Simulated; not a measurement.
# Calculated records

Some values are withheld and marked by numbers in brackets.

**λ, α²F and ρ(T) of Cu3Au (Pm-3m)**

Symmetry: Pm-3m, No. 221, cubic system. The conventional cell has a = 3.783 Å, b = 3.783 Å, c = 3.783 Å, α = 90.00°, β = 90.00°, γ = 90.00°. Cu has 8 Cu at 2.68 Å and 4 Au at 2.68 Å nearest. Nearest to Au lie 12 Cu at 2.68 Å. Farther neighbours are not listed.

```
method                                          : DFT PBE, scalar-relativistic, plane waves, PAW
program                                         : unnamed code
settings of one run                             : cutoff 420 eV, 9×9×9 k-mesh, Methfessel-Paxton occupations, smearing width 0.2 eV, 12×12×12 scattering mesh, 3×3×3 q-mesh
cost                                            : 7 runs, 17 min in all on 4 threads of Intel Xeon 6975P-C (Granite Rapids), shared host (the runs of this entry)
notes                                           : The resistivity is not converged: the component that moves most changes by 91 % between the two finest meshes at 300 K. No spin–orbit coupling, which matters for Au. In the run quoted no mode is imaginary at the wavevectors of the 3×3×3 mesh; wavevectors off that mesh are interpolated. Only scattering by harmonic phonons counts; impurities, grain boundaries and thermal expansion are left out.
run                                             : PBE, q 3×3×3, k 9×9×9, scattering 12×12×12
coupling constant λ                             : 0.142
log mean phonon energy ħω_log                   : 13.3 meV
states at the Fermi level                       : 0.532 states/eV/spin/cell
resistivity at 300 K                            : [1]
Drude plasma energy                             : 5.71 eV
resistivity times mean free path                : 13.9 × 10⁻¹⁶ Ω m²
Hall coefficient at 300 K                       : 5.5 × 10⁻¹¹ m³/C
change between its two finest scattering meshes : λ 29 %, resistivity at 300 K 91 %
time of that run                                : 11 min
```

**Question.** What are the withheld values?

[1] resistivity at 300 K (Cu3Au (Pm-3m)): 5.25 μΩ cm. On the last rung that gave a resistivity at the base settings (q 3×3×3, k 9×9×9, scattering 12×12×12), Cu3Au (Pm-3m) has λ = 0.14 and a phonon-limited resistivity of 5.25 μΩ cm at 300 K.

[Logs are printed without paths, hosts, clocks, repeated set-up lines and the standing remarks that a program may print on its own settings, such as how far it seeks lower states.]

[Hosts, paths, dates, database ids (printed as entryN), source tags and the programs' standing remarks are cut or masked in the printed files.]
